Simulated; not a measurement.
## Charge state +1 of S_i (6-fold void) in MgSc2S4 (Fd-3m)

Aim: the structure, spin and electronic states of S_i (6-fold void) in MgSc2S4 (Fd-3m) with charge +1. The model is a cell of 56 host atoms with 1 S put in.

Method: plane-wave PAW DFT, PBEsol and LDA; relaxation and single points of a defect supercell at fixed charge in a uniform background.

Most raw output is cut from this account.

**1. Set-up**

The cell holds 57 atoms: 8 Mg, 16 Sc and 33 S. Cell: a = 10.581 Å, b = 10.581 Å, c = 10.581 Å, α = 90.0°, β = 90.0°, γ = 90.0°. It derives from MgSc2S4 (space group Fd-3m). Nearest the centre at fractional (0.250, 0.250, 0.008): S57 at 0.00 Å, S49 at 2.30 Å, S29 at 2.30 Å, S25 at 2.30 Å, S53 at 2.30 Å, Sc21 at 2.34 Å, Sc17 at 2.34 Å, Mg5 at 2.56 Å. The cell carries charge +1.

Known beforehand: the electronic dielectric constant, 6.61, and the static one, 15.67, from a response run on this crystal (DFPT, PBEsol) at that run's own cell.

The cell's shortest repeat is 10.6 Å.

Spin is on, and the cell's moment is fixed at 1 μB.

**2. Geometry, PBEsol**

Each atom starts 0.05 Å or so off its site in a random direction: a symmetric start keeps its symmetry, and would miss off-centre moves and Jahn–Teller distortions. Forces are taken at one point at (¼, ¼, ¼). The cell holds 1 electron fewer than the neutral one, with a uniform background that keeps it neutral on the whole. The electron count is odd, so at least one spin is unpaired; this run locks the moment at 1 μB.

Input file qp1_M1.relax/input.yaml:

```yaml
crystal:
  lattice:
    - [10.58071308, 0.0, 0.0]
    - [0.0, 10.58071308, 0.0]
    - [0.0, 0.0, 10.58071308]
  atoms:
    - { symbol: Mg, position: [0.0, 0.0, 0.0] }
    - { symbol: Mg, position: [0.0, 0.5, 0.5] }
    - { symbol: Mg, position: [0.5, 0.0, 0.5] }
    - { symbol: Mg, position: [0.5, 0.5, 0.0] }
    - { symbol: Mg, position: [0.25, 0.25, 0.25] }
    - { symbol: Mg, position: [0.25, 0.75, 0.75] }
    - { symbol: Mg, position: [0.75, 0.25, 0.75] }
    - { symbol: Mg, position: [0.75, 0.75, 0.25] }
[... 44 atom lines left out ...]
    - { symbol: S, position: [0.11691722, 0.38308278, 0.11691722] }
    - { symbol: S, position: [0.11691722, 0.88308278, 0.61691722] }
    - { symbol: S, position: [0.61691722, 0.38308278, 0.61691722] }
    - { symbol: S, position: [0.61691722, 0.88308278, 0.11691722] }
  supercell: [1, 1, 1]
  defects: [{ interstitial: { symbol: S, position: [0.25, 0.25, 0.007651] } }]
total_charge: 1
basis:
  ecutwfc: 420
  xc_grid: 2
hamiltonian:
  xc: pbesol
kpoints:
  mp_grid: { grid: [1, 1, 1], shift: [0.25, 0.25, 0.25] }
magnetization:
  spin_polarized: true
  initial_magnetization: 1
  spin_locking: { lock_magnetization: hard }
scf:
  occupations: { method: fixed }
  max_iter: 100
output:
  forces: true
  charged_corrections: { epsilon: 6.61, static_epsilon: 15.67 }
relax:
  f_tol: 0.02
  max_steps: 80
  random_displacement: { amplitude: 0.05, seed: 3834 }
checkpoint:
  write: "../qp1_M1.relax.run"
  compress: false
  write_wavefunctions: true
  write_every: 100000
```

On the command line:

```console
> dft run input.yaml --threads 4 --pin off --max-ram 14131MiB --backend cpu --events-out ev --progress --plain --runs-dir out
```

The job ended after 4.9 min (4 threads of Arm Neoverse V2, shared host; peak memory 3.5 GiB).

Step by step:

```tsv
step	energy less that of the first step (eV)	largest force component (eV/Å)
1	0.0000	2.4492
2	-1.7882	1.4411
3	-2.5080	1.4805
4	-2.9395	0.9550
5	-3.2815	0.6670
6	-3.6345	0.6234
7	-3.9349	0.3608
8	-4.1492	0.3820
9	-4.2675	0.2360
10	-4.3060	0.0515
11	-4.3079	0.1167
12	-4.3100	0.0324
13	-4.3109	0.0043
```

The atoms that moved most (Å, from the sites as typed, ahead of the random displacement):

```tsv
atom	dx	dy	dz	length
S57	0.801	1.187	-0.412	1.490
S29	1.029	-0.051	-0.388	1.101
Mg4	0.153	0.151	0.200	0.294
Sc21	-0.273	-0.061	0.029	0.282
Sc13	-0.018	-0.061	-0.226	0.235
S43	-0.175	0.007	0.047	0.182
S53	-0.110	-0.024	0.073	0.135
S41	-0.001	0.007	-0.127	0.128
```

The largest force component ends at 0.0043 eV/Å, within the tolerance of 0.02 eV/Å. The energy fell by 4.31 eV, counted from the randomly displaced start.

Neighbours of S57 at the end:

```tsv
atom	distance (Å)
S29	2.072
Sc21	2.584
Mg4	2.620
Sc17	2.783
S53	2.848
S25	3.143
Mg5	3.328
S49	3.384
S34	3.394
```

Among the atoms that came to bonding distance: S29–S57 2.07 Å (from 2.30).

**3. Single point on the relaxed structure**

Defect states can disperse in a cell of this size, so the energy is taken again at a 2×2×2 shifted mesh, on the relaxed structure. This run also reports how far each state near the gap is spread, and the spin density at the nuclei.

The sampling is now a 2×2×2 shifted mesh.

Input file qp1_M1.point/input.yaml:

```yaml
crystal:
  checkpoint: "../qp1_M1.relax.run"
  host: checkpoint
total_charge: 1
basis:
  ecutwfc: 420
  xc_grid: 2
hamiltonian:
  xc: pbesol
kpoints:
  mp_grid: { grid: [2, 2, 2], shift: [0.5, 0.5, 0.5] }
magnetization:
  spin_polarized: true
  initial_magnetization: 1
  spin_locking: { lock_magnetization: hard }
scf:
  occupations: { method: fermi_dirac, width: 0.01 }
  max_iter: 100
output:
  forces: true
  eigenvalues: true
  charged_corrections:
    epsilon: 6.61
    static_epsilon: 15.67
    defect_position: [0.25, 0.25, 0.007651]
  eigenstates: { localisation: true }
  populations: true
  efg: {}
  band_densities: [{ bands: [v1, v1] }, { bands: [c1, c1] }]
  write_density: true
  write_potential: true
  volumetric_format: npy
  elf: true
checkpoint:
  read: "../qp1_M1.relax.run"
  write: "../qp1_M1.point.run"
  compress: false
  write_wavefunctions: false
  write_every: 100000
```

Elapsed: 2.7 min, on 4 threads; peak memory 6.3 GiB; 11 min of CPU time.

Under PBEsol at a 2×2×2 shifted mesh the largest force component on this structure is 0.09 eV/Å.

From eigenstates.tsv, first k-point; energies on the run's zero. The participation number counts the atoms that a state is spread over, of 57; bands count from 0.

```tsv
spin	band	energy (eV)	occupation	participation	largest share on	share
down	220	5.493	1.00	35.2	S33	0.06
down	221	5.629	1.00	33.4	S35	0.05
down	222	5.668	1.00	34.9	S42	0.05
down	223	5.712	1.00	25.0	S29	0.10
down	224	5.944	1.00	35.2	S44	0.06
down	225	5.992	1.00	34.9	S29	0.05
down	226	6.344	0.00	8.0	S29	0.23
down	227	7.958	0.00	37.1	Sc17	0.06
down	228	8.121	0.00	29.7	Sc16	0.06
down	229	8.177	0.00	24.7	Sc19	0.09
down	230	8.251	0.00	29.4	Sc17	0.08
up	221	5.609	1.00	33.5	S35	0.05
up	222	5.636	1.00	34.9	S42	0.06
up	223	5.676	1.00	29.1	S29	0.08
up	224	5.927	1.00	33.0	S44	0.06
up	225	5.956	1.00	32.9	S29	0.07
up	226	6.067	1.00	12.3	S29	0.18
up	227	7.952	0.00	36.8	Sc17	0.07
up	228	8.116	0.00	29.8	Sc16	0.06
up	229	8.169	0.00	25.3	Sc19	0.09
up	230	8.245	0.00	29.3	Sc17	0.08
up	231	8.294	0.00	30.0	Sc13	0.06
```

Under PBEsol at the first k-point of a 2×2×2 shifted mesh, the highest filled state is spin up, spread over 12 of 57 atoms, and the lowest empty one, 0.28 eV above it, is spin down, spread over 8 of 57 atoms.

Löwdin populations of the atoms near the centre, and their excess over far atoms of the same element, which can also hold differences between inequivalent host sites (the log counts sites from 0):

```tsv
atom	distance from the centre (Å)	electrons	excess
S57	1.49	6.188	-0.498
S49	2.32	6.682	-0.003
S25	2.34	6.645	-0.040
Sc17	2.34	10.188	0.017
S53	2.39	6.656	-0.030
Sc21	2.46	10.194	0.023
Mg5	2.56	8.554	0.000
S29	3.17	6.188	-0.497
```

The largest moments in the atoms' spheres: S57 0.14, S29 0.14, S25 0.06, S39 0.06, S49 0.02, S33 0.02 μB.

Isotropic hyperfine couplings from the contact spin densities (Fermi contact term with core polarisation, no dipolar part), the largest:

```tsv
atom	isotope	distance from the centre (Å)	contact spin density (e/Å³)	A (MHz)
S39	33S	4.32	0.234	11.9
S25	33S	2.34	0.234	11.9
Sc17	45Sc	2.34	-0.0608	-9.8
Sc24	45Sc	5.77	0.0495	8.0
Sc14	45Sc	4.37	0.0495	8.0
S57	33S	1.49	0.130	6.6
S29	33S	3.17	0.130	6.6
Sc20	45Sc	5.82	0.0245	4.0
Sc18	45Sc	5.73	0.0245	4.0
Sc10	45Sc	4.39	0.0215	3.5
```

Spin density in the ab plane at fractional z = 0.008, through the centre, with atoms of Mg and S within 0.45 Å of it.

Values in units of 1e-2 e/Å³, 13 rows by 16 columns, each cell a mean:
```
 0.0  0.0  0.0  0.0  0.0  0.0  0.0  0.0  0.0  0.0  0.0  0.0  0.0  0.0  0.0  0.0
 0.0  0.0  0.0  0.0  0.0  0.0  0.0  0.0  0.0  0.0  0.1  0.0  0.0  0.0  0.0  0.0
 0.0  0.0  0.0  0.0  0.0  0.0  0.0  0.0  0.0  0.0  0.1  0.1  0.0  0.0  0.0  0.0
 0.0  0.0  0.0  0.0  0.0  0.0  0.0  0.0  0.0  0.0  0.0  0.0  0.0  0.0  0.0  0.0
 0.0  0.0  0.0  0.0  0.0  0.0  0.0  0.0  0.0  0.0  0.0  0.0  0.0  0.0  0.0  0.0
 0.0  0.0  0.0  0.0  0.0  0.0  0.0  0.0  0.0  0.0  0.0  0.0  0.0  0.0  0.0  0.0
 0.0  0.0  0.0  0.2  1.1  1.4  0.4  0.0  0.0  0.0  0.0  0.0  0.0  0.0  0.0  0.0
 0.0  0.0  0.0  0.5  3.1  3.7  0.5 -0.1  0.0  0.0  0.0  0.0  0.0  0.0  0.0  0.0
 0.0  0.0  0.0  0.1  2.2  6.6  2.2  0.0  0.0  0.0  0.0  0.0  0.0  0.0  0.0  0.0
 0.0  0.0  0.0  0.2  2.3  4.5  1.3  0.0  0.0  0.0  0.0  0.0  0.0  0.0  0.0  0.0
 0.0  0.0  0.0  0.0  0.1  0.1  0.1  0.0  0.0  0.1  0.1  0.0  0.0  0.0  0.0  0.0
 0.0  0.0  0.0  0.0  0.1  0.4  0.6  0.1  0.0  0.0  0.0  0.0  0.0  0.0  0.0  0.0
 0.0  0.0  0.0  0.0  0.0  0.0  0.0  0.0  0.0  0.0  0.2  0.1  0.0  0.0  0.0  0.0
```
Columns run along a (10.6 Å), rows up along b (10.6 Å). Atoms in or near the plane, at fractional coordinates: Mg at (0.00, 0.00), Mg at (0.51, 0.51), S at (0.33, 0.36).

Valence density in the ab plane at fractional z = 0.008, through the centre, with atoms of Mg and S within 0.45 Å of it. It is the smooth field of the valence electrons, not physical close to the nuclei.

Values in e/Å³, 13 rows by 16 columns, each cell a mean:
```
 5  0  0  0  0  0  0  0  0  0  0  0  0  0  0  3
 0  0  0  0  0  0  0  0  0  0  0  0  0  0  0  0
 0  0  0  0  0  0  0  0  0  0  0  0  0  0  0  0
 0  0  0  0  0  0  0  0  0  0  0  0  0  0  0  0
 0  0  0  0  0  0  0  0  0  0  0  0  0  0  0  0
 0  0  0  0  0  0  0  1  4  0  0  0  0  0  0  0
 0  0  0  0  0  0  0  2 11  1  0  0  0  0  0  0
 0  0  0  0  1  1  1  0  0  0  0  0  0  0  0  0
 0  0  0  0  1  1  1  0  0  0  0  0  0  0  0  0
 0  0  0  0  0  0  0  0  0  0  0  0  0  0  0  0
 0  0  0  0  0  0  0  0  0  0  0  0  0  0  0  0
 0  0  0  0  0  0  0  0  0  0  0  0  0  0  0  0
 8  0  0  0  0  0  0  0  0  0  0  0  0  0  0  5
```
Columns run along a (10.6 Å), rows up along b (10.6 Å). Atoms in or near the plane, at fractional coordinates: Mg at (0.00, 0.00), Mg at (0.51, 0.51), S at (0.33, 0.36).

Electrostatic potential energy in the ab plane at fractional z = 0.008, through the centre, with atoms of Mg and S within 0.45 Å of it. With pseudopotentials it is smooth inside the atoms' cores, unlike the true potential.

Ten even steps from '_' (-22 eV) to '@' (11 eV), each cell a mean:
```
____++%%@@@@@@@@@@@@@@@@@@@@@@@@@@@@@@@@@@@@@@@@@@@@%%**::__
--++##%%@@@@@@@@@@@@%%%%%%%%@@@@@@%%%%%%@@@@@@@@@@@@@@%%**--
%%%%%%@@@@@@@@@@@@%%%%##%%%%@@@@@@%%##%%%%@@@@@@@@@@@@@@%%%%
@@@@@@@@@@@@@@@@@@%%%%##%%%%@@@@@@%%%%%%%%@@@@@@@@@@@@@@@@@@
@@@@@@@@@@@@@@@@@@@@%%%%%%@@@@@@@@@@@@@@@@@@@@@@@@@@@@@@@@@@
@@@@@@@@@@@@@@@@@@@@@@@@@@@@@@@@@@@@@@@@@@@@@@@@@@@@@@@@@@@@
@@@@@@@@@@@@@@@@@@@@@@@@@@@@@@@@@@@@@@@@@@@@@@@@@@@@@@@@@@@@
@@@@%%%%%%@@@@@@@@@@@@@@@@@@@@@@@@@@@@@@@@@@@@@@@@%%%%%%@@@@
@@%%%%##%%%%@@@@@@@@@@@@@@@@%%%%%%@@@@@@@@@@@@@@%%%%##%%%%@@
@@%%%%##%%%%@@@@@@@@@@@@%%##**++++##%%@@@@@@@@@@@@%%%%%%%%@@
@@@@%%%%%%@@@@@@@@@@@@@@%%++..____--##%%@@@@@@@@@@@@%%%%@@@@
@@@@@@@@@@@@@@@@@@@@@@@@##==______..**%%@@@@@@@@@@@@@@@@@@@@
@@@@@@@@@@@@@@@@@@%%%%%%%%++..____==##@@@@@@@@@@@@@@@@@@@@@@
@@@@%%%%%%@@@@%%**----**####**++**##%%@@@@@@@@@@@@%%%%%%@@@@
@@%%%%%%%%%%%%##..____..**%%%%%%%%@@@@@@@@@@@@@@%%####%%%%@@
@@%%%%%%%%%%%%**..____..**@@@@@@@@@@@@@@@@@@@@@@%%%%%%%%%%@@
@@@@@@%%@@@@@@%%++::::++%%@@@@@@@@@@@@@@@@@@@@@@@@%%%%@@@@@@
@@@@@@@@@@@@@@@@%%%%%%%%@@@@@@@@@@@@@@@@@@@@@@@@@@@@@@@@@@@@
@@@@@@@@@@@@@@@@@@@@@@@@@@@@@@@@@@@@@@@@@@@@@@@@@@@@@@@@@@@@
@@@@@@@@@@@@@@@@@@@@%%%%%%@@@@@@@@%%%%%%@@@@@@@@@@@@@@@@@@@@
@@@@@@@@@@@@@@@@@@%%%%##%%%%@@@@@@%%##%%%%@@@@@@@@@@@@@@@@@@
####%%@@@@@@@@@@@@@@%%%%%%%%@@@@@@%%##%%%%@@@@@@@@@@@@%%%%##
..--**%%@@@@@@@@@@@@%%%%%%@@@@@@@@%%%%%%%%@@@@@@@@@@@@##++..
____==%%@@@@@@@@@@@@@@@@@@@@@@@@@@@@@@@@@@@@@@@@@@@@%%**..__
```
Columns run along a (10.6 Å; values clipped at the 3rd and 97th percentile), rows up along b (10.6 Å). Atoms in or near the plane, at fractional coordinates: Mg at (0.00, 0.00), Mg at (0.51, 0.51), S at (0.33, 0.36).

**4. Levels and charges at this geometry, LDA**

LDA on the same structure is run to see how far the result rests on the functional, though not on the errors that semilocal functionals share; the sampling changes too, to one point at (¼, ¼, ¼), so differences hold both changes. This run also reports how far each state near the gap is spread, and the spin density at the nuclei.

The sampling is now one point at (¼, ¼, ¼).

Input file qp1_M1.lda/input.yaml:

```yaml
crystal:
  checkpoint: "../qp1_M1.relax.run"
  host: checkpoint
total_charge: 1
basis:
  ecutwfc: 420
  xc_grid: 2
hamiltonian:
  xc: lda
kpoints:
  mp_grid: { grid: [1, 1, 1], shift: [0.25, 0.25, 0.25] }
magnetization:
  spin_polarized: true
  initial_magnetization: 1
  spin_locking: { lock_magnetization: hard }
scf:
  occupations: { method: fermi_dirac, width: 0.01 }
  max_iter: 100
output:
  forces: true
  eigenvalues: true
  charged_corrections:
    epsilon: 6.61
    static_epsilon: 15.67
    defect_position: [0.25, 0.25, 0.007651]
  eigenstates: { localisation: true }
  populations: true
  efg: {}
checkpoint:
  write: "../qp1_M1.lda.run"
  compress: false
  write_wavefunctions: false
  write_every: 100000
```

Wall time 63 s (4 threads); peak memory 3.3 GiB; 4.1 min of CPU time.

Under LDA at one point at (¼, ¼, ¼) the largest force component on this structure is 0.08 eV/Å.

Under LDA at one point at (¼, ¼, ¼), the highest filled state is spin up, spread over 11 of 57 atoms, and the lowest empty one, 0.22 eV above it, is spin down, spread over 8 of 57 atoms.

The largest moments in the atoms' spheres: S57 0.14, S29 0.14, S25 0.06, S39 0.06, S49 0.02, S33 0.02 μB.

Isotropic hyperfine couplings from the contact spin densities (Fermi contact term with core polarisation, no dipolar part), the largest:

```tsv
atom	isotope	distance from the centre (Å)	contact spin density (e/Å³)	A (MHz)
Sc24	45Sc	5.77	0.0750	12.1
Sc14	45Sc	4.37	0.0749	12.1
S39	33S	4.32	0.224	11.4
S25	33S	2.34	0.224	11.4
Sc17	45Sc	2.34	-0.0616	-9.9
```

**5. A twin run**

A result that moves with a numerical setting isn't converged in it, so settings are changed against the first run's last step.

Input file qp1_M1.try0/input.yaml:

```yaml
crystal:
  lattice:
    - [10.58071308, 0.0, 0.0]
    - [0.0, 10.58071308, 0.0]
    - [0.0, 0.0, 10.58071308]
  atoms:
    - { symbol: Mg, position: [-0.00356255, -0.0024496, 0.00284305] }
    - { symbol: Mg, position: [0.00037948, 0.49751078, 0.50467278] }
[... 1 atom line left out ...]
    - { symbol: Mg, position: [0.51448426, 0.51422624, 0.01874646] }
    - { symbol: Mg, position: [0.24497043, 0.24517702, 0.2491119] }
[... 11 atom lines left out ...]
    - { symbol: Sc, position: [0.37190562, 0.12022564, 0.87621193] }
[... 3 atom lines left out ...]
    - { symbol: Sc, position: [0.09918754, 0.36923553, 0.87755007] }
[... 3 atom lines left out ...]
    - { symbol: S, position: [0.38189005, 0.11256841, 0.11944827] }
[... 3 atom lines left out ...]
    - { symbol: S, position: [0.46419463, 0.36210747, 0.83004058] }
[... 8 atom lines left out ...]
    - { symbol: S, position: [0.113716, 0.61011886, 0.88499167] }
[... 6 atom lines left out ...]
    - { symbol: S, position: [0.136375, 0.36587723, 0.6406597] }
[... 3 atom lines left out ...]
    - { symbol: S, position: [0.12995846, 0.12982149, 0.86829486] }
[... 3 atom lines left out ...]
    - { symbol: S, position: [0.10653401, 0.38082075, 0.12367891] }
[... 3 atom lines left out ...]
    - { symbol: S, position: [0.32569287, 0.36212252, -0.03148749] }
  host:
    repeats: [1, 1, 1]
    atoms:
      - { symbol: Mg, position: [0.0, 0.0, 0.0] }
      - { symbol: Mg, position: [0.0, 0.5, 0.5] }
      # ... 54 more atoms of the perfect host
total_charge: 1
basis:
  ecutwfc: 420
  xc_grid: 2
hamiltonian:
  xc: pbesol
kpoints:
  mp_grid: { grid: [1, 1, 1], shift: [0.0, 0.0, 0.0] }
magnetization:
  spin_polarized: true
  initial_magnetization: 1
  spin_locking: { lock_magnetization: hard }
scf:
  occupations: { method: fixed }
  max_iter: 100
output:
  forces: true
  eigenvalues: true
  charged_corrections:
    epsilon: 6.61
    static_epsilon: 15.67
    defect_position: [0.25, 0.25, 0.007651]
```

Wall time 20 s (4 threads); peak memory 2 GiB; 76 s of CPU time.

The change under test: kpoints.mp_grid.shift = [0.0, 0.0, 0.0] (was [0.25, 0.25, 0.25]). Keys that steer the run, such as step limits, occupations and the start, can differ too, as the input shows.

The energy moves by 0.556 eV against the sound run on this structure.

From the caveats of place-levels on the PBEsol run of this state at a 2×2×2 shifted mesh, each cut to its opening words:

- charge +1 (1 μB): it parts from the run at its places by a charge that spreads by about 2.1 Å along one vector (1.8 Å or more is wide), by the spins about the atoms, where the [...]
- charge +1 (1 μB): its displacements don't fall off away from the defect: farther atoms stand 0.03 Å off the host's places

**6. Summary of results**

```
charge                                                                  : +1
total moment                                                            : 1.00 μB, locked in the input
energy gained in the first finished relaxation of this state as set up  : 4.31 eV, from the start as set up
largest displacement from the places given at the start (PBEsol)        : 1.49 Å
neighbours of S57 (PBEsol)                                              : S 2.07, Sc 2.58, Mg 2.62, Sc 2.78, S 2.85, S 3.14 Å
correction by place-levels, image charge and alignment (PBEsol)         : 0.30 eV
highest filled state at the first k-point (PBEsol, 2×2×2 shifted mesh)  : spin up, spread over 12 of 57 atoms
lowest empty state at the first k-point (PBEsol, 2×2×2 shifted mesh)    : 0.28 eV above it, spin down, spread over 8 of 57 atoms
largest moment in an atom's sphere (PBEsol, 2×2×2 shifted mesh)         : 0.14 μB on S57; 1 other comes within a tenth of that
largest contact hyperfine coupling (PBEsol, 2×2×2 shifted mesh)         : 11.9 MHz (33S, S39)
highest filled state at the first k-point (LDA, one point at (¼, ¼, ¼)) : spin up, spread over 11 of 57 atoms
lowest empty state at the first k-point (LDA, one point at (¼, ¼, ¼))   : 0.22 eV above it, spin down, spread over 8 of 57 atoms
largest contact hyperfine coupling (LDA, one point at (¼, ¼, ¼))        : 12.1 MHz (45Sc, Sc24)
```

In words: At charge +1 the cell relaxes by 4.31 eV from its start (a figure that depends in part on that start) in its first finished relaxation; after the last one (PBEsol) atoms stand up to 1.49 Å from the places given at the start; at the first k-point (PBEsol, 2×2×2 shifted mesh) the highest filled state is spread over 12 of 57 atoms and the lowest empty one lies 0.28 eV above it. place-levels (PBEsol) holds charge +1 at 1 μB, and puts (+1/0) at 0.03 eV above the valence top, with a gap of 1.46 eV. The energy fell by 4.311 eV from the randomly displaced start; against the sites as typed, S57 ends farthest off, by 1.49 Å. S57 ends 1.49 Å from where it was put, so the defect's name tells the start alone. Against a neutral run at the same places, place-levels reads the difference in charge as wide (2.11 Å where it is widest against the cell, wide from 1.83 Å); the carrier so read can be that of either run. Keep in mind (PBEsol results): PBEsol makes the gap too small and tends to spread out bound carriers.

[Logs are printed without paths, hosts, clocks, repeated set-up lines and the standing remarks that a program may print on its own settings, such as how far it seeks lower states.]

[Hosts, paths, dates, database ids (printed as entryN), source tags and the programs' standing remarks are cut or masked in the printed files.]

[A defect's name tells the site on which it was built; relaxed atoms can leave that site.]

[For some hosts the program warned that the k-mesh of the response run may be too coarse for force constants and the static dielectric constant; such warnings are not shown here.]
